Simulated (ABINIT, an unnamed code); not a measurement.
## Ca3BiN (Pm-3m): one start, several treatments of the self-energy

Wanted: the gap of Ca3BiN (Pm-3m) under several approximations, with cost.

Main program and level: ABINIT 10.8.3; LDA and many-body steps on it, plane waves.

This is a report of a sequence of runs, with most program output left out.

## Step 1: The starting structure

It takes space group Pm-3m (No. 221, cubic). Conventional cell: a = 4.888 Å, b = 4.888 Å, c = 4.888 Å, α = 90.00°, β = 90.00°, γ = 90.00°. Nearest to Ca lie 2 N at 2.44 Å. Nearest to Bi lie 12 Ca at 3.46 Å. Nearest to N lie 6 Ca at 2.44 Å. Farther neighbours and most contacts between anions are not listed.

The cell and positions come from the Crystallography Open Database and are kept as given unless a step says otherwise. Spin-orbit coupling is left out unless a step names it.

## Step 2: Empty states on the mesh, 2×2×2 mesh, 234 bands

This step: ABINIT 10.8.3; DFT, LDA, plane waves, norm-conserving pseudopotentials.

The sums over transitions need many empty states on a uniform mesh; this step solves for them.

The input, run.abi:

```
acell 3*1.0 Angstrom
rprim 
  4.888400000000 0.000000000000 0.000000000000
  0.000000000000 4.888400000000 0.000000000000
  0.000000000000 0.000000000000 4.888400000000
ntypat 3
znucl 20 83 7
natom 5
typat 1 1 1 2 3
xred 
  0.000000000000 0.500000000000 0.500000000000
  0.500000000000 0.000000000000 0.500000000000
  0.500000000000 0.500000000000 0.000000000000
  0.000000000000 0.000000000000 0.000000000000
  0.500000000000 0.500000000000 0.500000000000
pp_dirpath "pseudos"
pseudos "Ca.upf, Bi.upf, N.upf"
ecut 36
ngkpt 2 2 2
nshiftk 1
shiftk 0 0 0
kptopt 1
chksymbreak 0
iscf -2
irdden 1
istwfk *1
nband 234
nbdbuf 20
tolwfr 1e-09
nstep 60
prtvol 0
indata_prefix "in"
outdata_prefix "out"
tmpdata_prefix "tmp"
```

Started as:

```bash
$ OMP_NUM_THREADS=1 mpirun -n 4 abinit run.abi > log
```

It took 1.7 min on 4 MPI ranks of Arm Neoverse V1, shared host; peak memory 0.55 GiB.

Numbers from this step:

* gap: 0.3369 eV
* k of the valence top: 0, 0, 0
* k of the conduction bottom: 0, 0, 0
* least direct gap: 0.3369 eV
* k points computed: 4
* lowest point of the top converged band, above the valence top: 67.3221 eV

On this mesh the gap is 0.337 eV.

The density comes from a self-consistent run that is not shown.

## Step 3: Screening, 2×2×2 mesh, 102 bands, screening to 114.3 eV

The RPA dielectric matrix is built and inverted for each q.

This step: RPA screening on LDA, plane waves, norm-conserving pseudopotentials.

Edit run.abi of step 2 so:

```diff
@@ -23,10 +23,11 @@
 chksymbreak 0
-iscf -2
-irdden 1
 istwfk *1
-nband 234
-nbdbuf 20
-tolwfr 1e-09
-nstep 60
-prtvol 0
+occopt 1
+irdwfk 1
+optdriver 3
+nband 102
+ecuteps 4.2
+inclvkb 2
+awtr 1
+symchi 1
 indata_prefix "in"
```

Elapsed: 22 s, on 4 MPI ranks; peak memory 1.1 GiB.

This step gave:

- ε∞ with local fields, on this mesh, along the program's q direction: 309.9
- the same without local fields: 366.9
- plasma frequency: 24.29 eV
- plane waves in the screening matrix: 341

Local fields lower ε∞ by 16 %. The value itself is an artefact of the mesh, where one narrow direct gap carries too much weight.

## Step 4: G0W0, Godby-Needs plasmon pole

The self-energy is evaluated for the states that the input lists, and the levels follow from it, in one-shot runs by the linearised quasiparticle equation.

This step: G0W0 on LDA, plane waves, norm-conserving pseudopotentials.

Edit run.abi of step 3 so:

```diff
@@ -26,8 +26,15 @@
 irdwfk 1
-optdriver 3
+optdriver 4
 nband 102
+gwcalctyp 0
+ecutsigx 36
+symsigma 1
+nkptgw 1
+kptgw 
+  0.0000000000 0.0000000000 0.0000000000
+bdgw 
+  23 27
 ecuteps 4.2
-inclvkb 2
-awtr 1
-symchi 1
+irdscr 1
+ppmodel 1
 indata_prefix "in"
```

Elapsed: 6.8 s, on 4 MPI ranks; peak memory 0.93 GiB.

This step gave:

```
G0W0 gap on the points computed              : 1.169 eV
starting gap on the mesh                     : 0.3369 eV
k of the valence top                         : 0, 0, 0
k of the conduction bottom                   : 0, 0, 0
Z at the valence top                         : 0.776
Z at the conduction bottom                   : 0.802
least direct G0W0 gap on the computed points : 1.169 eV
```

The gap on the mesh goes from 0.34 eV to 1.17 eV, a correction of +0.83 eV.

## Step 5: G0W0, Engel-Farid plasmon pole

Edit run.abi of step 4 so:

```diff
@@ -38,3 +38,3 @@
 irdscr 1
-ppmodel 1
+ppmodel 4
 indata_prefix "in"
```

It took 5.5 s on 4 MPI ranks; peak memory 0.48 GiB; 22 s of CPU time.

This step gave:

```
G0W0 gap on the points computed              : 1.144 eV
starting gap on the mesh                     : 0.3369 eV
k of the valence top                         : 0, 0, 0
k of the conduction bottom                   : 0, 0, 0
Z at the valence top                         : 0.781
Z at the conduction bottom                   : 0.801
least direct G0W0 gap on the computed points : 1.144 eV
```

Against G0W0 in ABINIT (2×2×2 mesh, 102 bands, screening to 114.3 eV, Godby-Needs plasmon pole), the gap moves by −0.025 eV.

## Step 6: G0W0, von der Linden-Horsch plasmon pole

Edit run.abi of step 5 so:

```diff
@@ -38,3 +38,3 @@
 irdscr 1
-ppmodel 4
+ppmodel 3
 indata_prefix "in"
```

Run time: 5.5 s. Hardware: 4 MPI ranks; peak memory 0.48 GiB.

This step gave:

| Quantity | Value |
| --- | --- |
| G0W0 gap on the points computed | 1.094 eV |
| starting gap on the mesh | 0.3369 eV |
| k of the valence top | 0, 0, 0 |
| k of the conduction bottom | 0, 0, 0 |
| least direct G0W0 gap on the computed points | 1.094 eV |

Against G0W0 in ABINIT (2×2×2 mesh, 102 bands, screening to 114.3 eV, Godby-Needs plasmon pole), the gap moves by −0.075 eV.

## Step 7: One-shot COHSEX

This step: one-shot COHSEX on LDA, plane waves, norm-conserving pseudopotentials.

Edit run.abi of step 6 so:

```diff
@@ -28,3 +28,3 @@
 nband 102
-gwcalctyp 0
+gwcalctyp 7
 ecutsigx 36
@@ -38,3 +38,2 @@
 irdscr 1
-ppmodel 3
 indata_prefix "in"
```

Run time: 3.9 s. Hardware: 4 MPI ranks; peak memory 0.48 GiB; 15 s of CPU time.

This step gave:

* quasiparticle gap on the points computed: 1.708 eV
* starting gap on the mesh: 0.3369 eV
* k of the valence top: 0, 0, 0
* k of the conduction bottom: 0, 0, 0
* least direct quasiparticle gap on the computed points: 1.708 eV

Against G0W0 in ABINIT (2×2×2 mesh, 102 bands, screening to 114.3 eV, Godby-Needs plasmon pole), the gap moves by +0.539 eV.

## Step 8: One-shot Hartree-Fock

This step: one-shot Hartree-Fock on LDA, plane waves, norm-conserving pseudopotentials.

Edit run.abi of step 7 so:

```diff
@@ -27,4 +27,4 @@
 optdriver 4
-nband 102
-gwcalctyp 7
+nband 29
+gwcalctyp 5
 ecutsigx 36
@@ -36,4 +36,4 @@
   23 27
-ecuteps 4.2
-irdscr 1
+ixc_sigma 40
+fftgw 31
 indata_prefix "in"
```

Run time: 3.7 s. Hardware: 4 MPI ranks; peak memory 0.44 GiB.

Numbers from this step:

```yaml
quasiparticle_gap_on_the_points_computed: 8.07 eV
starting_gap_on_the_mesh: 0.3369 eV
k_of_the_valence_top: 0, 0, 0
k_of_the_conduction_bottom: 0, 0, 0
least_direct_quasiparticle_gap_on_the_computed_points: 8.07 eV
```

Against G0W0 in ABINIT (2×2×2 mesh, 102 bands, screening to 114.3 eV, Godby-Needs plasmon pole), the gap moves by +6.901 eV.

## Step 9: Side by side

Times are wall times on 4 MPI ranks of Arm Neoverse V1, shared host, good to a factor of about two. A run's time includes the screening step that it read.

```csv
run,mesh,bands,screening cutoff (eV),DFT gap (eV),gap on the mesh (eV),direct (eV),ε∞ used,time
"G0W0, Godby-Needs plasmon pole",2×2×2,102,114.3,0.337,1.169,1.169,309.89,28 s
"G0W0, Engel-Farid plasmon pole",2×2×2,102,114.3,0.337,1.144,1.144,309.89,27 s
"G0W0, von der Linden-Horsch plasmon pole",2×2×2,102,114.3,0.337,1.094,1.094,309.89,27 s
one-shot COHSEX,2×2×2,102,114.3,0.337,1.708,1.708,309.89,26 s
one-shot Hartree-Fock,2×2×2,-,-,0.337,8.070,8.070,-,3.7 s
```

## Step 10: Outcome

```yaml
g0w0_godby_needs_plasmon_pole: 1.169 eV
g0w0_engel_farid_plasmon_pole: 1.144 eV
g0w0_von_der_linden_horsch_plasmon_pole: 1.094 eV
one_shot_cohsex: 1.708 eV
one_shot_hartree_fock: 8.070 eV
known_limits: not at the basis limit; exchange with frozen shells missing; screening runs away on this mesh; no spin-orbit coupling; coarse k mesh
```

**Reading.** G0W0, Engel-Farid plasmon pole: −0.025 eV against G0W0, Godby-Needs plasmon pole. G0W0, von der Linden-Horsch plasmon pole: −0.075 eV against G0W0, Godby-Needs plasmon pole. One-shot COHSEX: +0.539 eV against G0W0, Godby-Needs plasmon pole. One-shot Hartree-Fock: +6.901 eV against G0W0, Godby-Needs plasmon pole. Bare exchange alone opens the gap to 8.07 eV; against G0W0, correlation takes back 6.90 eV. Static COHSEX lies above G0W0: it lacks the factor Z and overstates the Coulomb hole of the filled states. Bands and cutoff are finite, so the gap is not at the basis limit. The miss can reach some tenths of an eV and take either sign; the mesh is an error of its own. In the G0W0 runs levels were corrected at 1 k point alone, so a gap called «on the mesh» is the least over those, and an edge elsewhere would be missed. The 2×2×2 mesh is coarse for this cell, which bears on the long-range parts of exchange and screening. Where an edge is built on 6p states of lead, bismuth or thallium, scalar-relativistic gaps usually stand too wide, by a few tenths to over one eV. The norm-conserving file of at least one element keeps a d shell over frozen s and p shells of the same row. Exchange with those shells is missing from the self-energy, an error of 0.3 to 0.9 eV in cases checked, whose sign depends on which edge lies on those atoms. For the LDA start: On this mesh the RPA ε∞ passes 90, more than nearly any semiconductor shows; a coarse mesh does this where one point with a narrow direct gap carries much weight. The screening is then too strong, and the G0W0 gap should not be taken as the material's. The many-body steps are scalar-relativistic: spin-orbit coupling is not in them.

[Paths, hosts, dates, memory and timing lines, banners, echoed tables and standing remarks are left out of the program output.]

[Logs are printed without paths, hosts, clocks, repeated set-up lines and the standing remarks that a program may print on its own settings, such as how far it seeks lower states.]

[Runs of the session that timed out or met a known fault of the program may be left out.]

[Hosts, paths, dates, database ids (printed as entryN), source tags and the programs' standing remarks are cut or masked in the printed files.]

[G0W0 gaps are taken among the corrected bands and points alone; a level outside them can change the order at an edge.]

[Where the unnamed code stands beside ABINIT at settings called matched, ABINIT's density can come from a denser mesh and the files from another edition; pairs whose starting gaps differed by over 0.03 eV were left out, so agreement reads better than it is.]
